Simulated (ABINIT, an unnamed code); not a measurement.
# LiCl (Fm-3m): G0W0 on several meshes in ABINIT, part 2 of 2

How does the mesh move the gap of LiCl (Fm-3m)?

ABINIT 10.8.3.22 (patched build); LDA and many-body steps on it, plane waves. Known limits of the many-body steps: not at the basis limit; coarse k mesh.

So far. Step 4 (4×4×4): The gap on the mesh goes from 5.99 eV to 8.88 eV, a correction of +2.89 eV. Step 5 (Empty states on the mesh, 6×6×6 mesh, 74 bands): On this mesh the gap is 5.989 eV.

The database entry behind the starting cell differs from later determinations by our own check (0.1 to 0.3 % short, probably kX units), so it need not match the best structure at ambient conditions.

## 6. Screening, 6×6×6 mesh, 68 bands, screening to 141.5 eV

This step: RPA screening on LDA, plane waves, norm-conserving pseudopotentials.

Contents of run.abi:

```
acell 3*1.0 Angstrom
rprim 
  0.000000000000 2.564770000000 2.564770000000
  2.564770000000 0.000000000000 2.564770000000
  2.564770000000 2.564770000000 -0.000000000000
ntypat 2
znucl 3 17
natom 2
typat 1 2
xred 
  0.000000000000 0.000000000000 0.000000000000
  0.500000000000 0.500000000000 0.500000000000
pp_dirpath "pseudos"
pseudos "Li.upf, Cl.upf"
ecut 33
ngkpt 6 6 6
nshiftk 1
shiftk 0 0 0
kptopt 1
chksymbreak 0
istwfk *1
occopt 1
irdwfk 1
optdriver 3
nband 68
ecuteps 5.2
inclvkb 2
awtr 1
symchi 1
indata_prefix "in"
outdata_prefix "out"
tmpdata_prefix "tmp"
```

Command:

```
abinit run.abi > log
```

Numbers of over 12 decimals in the logs are rounded to 6 here.

Output:

```text
.Version 10.8.3.22 of ABINIT. v10.8.2 released Aug 2026.

 Symmetries : space group Fm -3 m (#225); Bravais cF (face-center cubic)
[... echo of the input left out ...]
== DATASET  1 ==================================================================
-   mpi_nproc: 1, omp_nthreads: -1 (-1 if OMP is not activated)

--- !DatasetInfo
iteration_state: {dtset: 1, }
dimensions: {natom: 2, nkpt: 16, mband: 68, nsppol: 1, nspinor: 1, nspden: 1, mpw: 2085, }
cutoff_energies: {ecut:  33.0, pawecutdg:  -1.0, }
electrons: {nelect:   1.00000000E+01, charge:   0.00000000E+00, occopt:   1.00000000E+00, tsmear:   1.00000000E-02, }

 SCREENING: Calculation of the susceptibility and dielectric matrices

 Based on a program developped by R.W. Godby, V. Olevano, G. Onida, and L. Reining.
 Incorporated in ABINIT by V. Olevano, G.-M. Rignanese, and M. Torrent.
.Using double precision arithmetic ; gwpc =  8

[... cell and pseudopotentials left out ...]
--------------------------------------------------------------------------------

 ==== K-mesh for the wavefunctions ====
 Number of points in the irreducible wedge :    16
[... list of points left out ...]
 Together with 48 symmetry operations and time-reversal symmetry
 yields   216 points in the full Brillouin Zone.

 ==== Q-mesh for the screening function ====
 Number of points in the irreducible wedge :    16
[... list of points left out ...]
 Together with 48 symmetry operations and time-reversal symmetry
 yields   216 points in the full Brillouin Zone.

 setmesh: FFT mesh size selected  =    25x   25x   25
          total number of points  =        15625

 vcoul_init : cutoff-mode = AUXILIARY_FUNCTION
 q-points for optical limit:   1
     1)      0.000010    0.000020    0.000030

- screening: taking advantage of time-reversal symmetry
- Maximum band index for partially occupied states nbvw = 5
- Remaining bands to be divided among processors   nbcw = 63
- Number of bands treated by each node ~63

 Number of electrons calculated from density =   10.0000; Expected =   10.0000
 average of density, n =  0.043917
 r_s =    1.7583
 omega_plasma =   20.2148 [eV]

 calculating chi0 at frequencies [eV] :
  1    0.000000E+00    0.000000E+00
  2    0.000000E+00    2.021481E+01

--------------------------------------------------------------------------------
  q-point number  1        q = ( 0.000000, 0.000000, 0.000000) [r.l.u.]
--------------------------------------------------------------------------------
[... chi0 elements left out ...]
 For q-point:  0.000010 0.000020 0.000030
  dielectric constant =   2.8959
  dielectric constant without local fields =   3.4046

  Average fulfillment of the sum rule on Im[epsilon] for q-point    1 :     72.21  [%]
[... wings left out ...]
  q-point number  2        q = ( 0.166667, 0.000000, 0.000000) [r.l.u.]
--------------------------------------------------------------------------------
[... chi0 elements left out ...]
  Average fulfillment of the sum rule on Im[epsilon] for q-point    2 :     83.10  [%]

 [... 14 further q-points ...]
```

Numbers from this step:

| Property | Result |
| --- | --- |
| ε∞ with local fields, on this mesh, along the program's q direction | 2.896 |
| the same without local fields | 3.405 |
| plasma frequency | 20.21 eV |
| plane waves in the screening matrix | 137 |

## 7. 6×6×6

This step: G0W0 on LDA, plane waves, norm-conserving pseudopotentials.

run.abi, as its differences from that of step 6:

```diff
@@ -23,8 +23,15 @@
 irdwfk 1
-optdriver 3
+optdriver 4
 nband 68
+gwcalctyp 0
+ecutsigx 33
+symsigma 1
+nkptgw 1
+kptgw 
+  0.0000000000 0.0000000000 0.0000000000
+bdgw 
+  3 9
 ecuteps 5.2
-inclvkb 2
-awtr 1
-symchi 1
+irdscr 1
+ppmodel 1
 indata_prefix "in"
```

Command:

```
abinit run.abi > log
```

Output:

```text
.Version 10.8.3.22 of ABINIT. v10.8.2 released Aug 2026.

 Symmetries : space group Fm -3 m (#225); Bravais cF (face-center cubic)
[... echo of the input left out ...]
== DATASET  1 ==================================================================
-   mpi_nproc: 1, omp_nthreads: -1 (-1 if OMP is not activated)

--- !DatasetInfo
iteration_state: {dtset: 1, }
dimensions: {natom: 2, nkpt: 16, mband: 68, nsppol: 1, nspinor: 1, nspden: 1, mpw: 2085, }
cutoff_energies: {ecut:  33.0, pawecutdg:  -1.0, }
electrons: {nelect:   1.00000000E+01, charge:   0.00000000E+00, occopt:   1.00000000E+00, tsmear:   1.00000000E-02, }

 SIGMA: Calculation of the GW corrections

 Based on a program developped by R.W. Godby, V. Olevano, G. Onida, and L. Reining.
 Incorporated in ABINIT by V. Olevano, G.-M. Rignanese, and M. Torrent.
.Using double precision arithmetic ; gwpc =  8

[... cell and pseudopotentials left out ...]
--------------------------------------------------------------------------------

 ==== K-mesh for the wavefunctions ====
 Number of points in the irreducible wedge :    16
[... list of points left out ...]
 Together with 48 symmetry operations and time-reversal symmetry
 yields   216 points in the full Brillouin Zone.

 ==== Q-mesh for screening function ====
 Number of points in the irreducible wedge :    16
[... list of points left out ...]
 Together with 48 symmetry operations and time-reversal symmetry
 yields   216 points in the full Brillouin Zone.

 vcoul_init : cutoff-mode = AUXILIARY_FUNCTION
 q-points for optical limit:   1
     1)      0.000010    0.000020    0.000030
 setmesh: FFT mesh size selected  =    36x   36x   36
          total number of points  =        46656

 Number of electrons calculated from density =   10.0000; Expected =   10.0000
[...]
number of q-points in BZ                          216
 number of frequencies for dSigma/dE                 9
 frequency step for dSigma/dE [eV]                0.25
 number of omega for Sigma on real axis              0
 max omega for Sigma on real axis  [eV]           0.00
 zcut for avoiding poles [eV]                     0.10

 EPSILON^-1 parameters (SCR file):
 dimension of the eps^-1 matrix on file            137
 dimension of the eps^-1 matrix used               137
 number of plane-waves for wavefunctions          2085
 number of bands                                    68
 number of q-points in IBZ                          16
 number of frequencies                               2
 number of real frequencies                          1
 number of imag frequencies                          1

 matrix elements of self-energy operator (all in [eV])

 Perturbative Calculation

--- !SelfEnergy_ee
iteration_state: {dtset: 1, }
kpoint     : [   0.000,    0.000,    0.000, ]
spin       : 1
KS_gap     :    5.989
QP_gap     :    8.895
Delta_QP_KS:    2.906
data: !SigmaeeData |
     Band     E0 <VxcDFT>   SigX SigC(E0)      Z dSigC/dE  Sig(E)    E-E0       E
        3   0.082 -14.527 -18.942   2.198   0.801  -0.249 -16.302  -1.776  -1.693
        4   0.082 -14.527 -18.942   2.198   0.801  -0.249 -16.302  -1.776  -1.693
        5   0.082 -14.527 -18.942   2.198   0.801  -0.249 -16.302  -1.776  -1.693
        6   6.071  -9.731  -4.904  -3.487   0.843  -0.186  -8.601   1.130   7.201
        7  11.664  -9.877  -4.349  -3.712   0.838  -0.193  -8.355   1.523  13.187
        8  11.664  -9.877  -4.349  -3.712   0.838  -0.193  -8.355   1.523  13.187
        9  11.664  -9.877  -4.349  -3.712   0.838  -0.193  -8.355   1.523  13.187

== END DATASET(S) ==============================================================
================================================================================

 -outvars: echo values of variables after computation  --------
           etotal      0.0000000000E+00
            nband          68
             nkpt          16
          spgroup         225
 [... the other variables as echoed above ...]

 Calculation completed.
```

Numbers from this step:

| Property | Result |
| --- | --- |
| G0W0 gap on the points computed | 8.894 eV |
| starting gap on the mesh | 5.989 eV |
| k of the valence top | 0, 0, 0 |
| k of the conduction bottom | 0, 0, 0 |
| Z at the valence top | 0.801 |
| Z at the conduction bottom | 0.843 |
| least direct G0W0 gap on the computed points | 8.894 eV |

Against G0W0 in ABINIT (4×4×4 mesh, 68 bands, screening to 141.5 eV, Godby-Needs plasmon pole), the gap moves by +0.011 eV.

## 8. Side by side

| run | mesh | bands | screening cutoff (eV) | DFT gap (eV) | gap on the mesh (eV) | direct (eV) | ε∞ used |
| --- | --- | --- | --- | --- | --- | --- | --- |
| 4×4×4 | 4×4×4 | 68 | 141.5 | 5.989 | 8.883 | 8.883 | 3.00 |
| 6×6×6 | 6×6×6 | 68 | 141.5 | 5.989 | 8.894 | 8.894 | 2.90 |

## 9. Outcome

```json
{"4×4×4": "8.883 eV", "6×6×6": "8.894 eV", "known limits": "not at the basis limit; coarse k mesh"}
```

In words: 6×6×6: +0.011 eV against 4×4×4. Bands and cutoff are finite, so the gap is not at the basis limit. The miss can reach some tenths of an eV and take either sign; the mesh is an error of its own. In the G0W0 runs levels were corrected at 1 k point alone, so a gap called «on the mesh» is the least over those, and an edge elsewhere would be missed. The 4×4×4 mesh is coarse for this cell, which bears on the long-range parts of exchange and screening.

[Paths, hosts, dates, memory and timing lines, banners, echoed tables and standing remarks are left out of the program output.]

[Logs are printed without paths, hosts, clocks, repeated set-up lines and the standing remarks that a program may print on its own settings, such as how far it seeks lower states.]

[Runs of the session that timed out or met a known fault of the program may be left out.]

[Hosts, paths, dates, database ids (printed as entryN), source tags and the programs' standing remarks are cut or masked in the printed files.]

[G0W0 gaps are taken among the corrected bands and points alone; a level outside them can change the order at an edge.]

[Where the unnamed code stands beside ABINIT at settings called matched, ABINIT's density can come from a denser mesh and the files from another edition; pairs whose starting gaps differed by over 0.03 eV were left out, so agreement reads better than it is.]
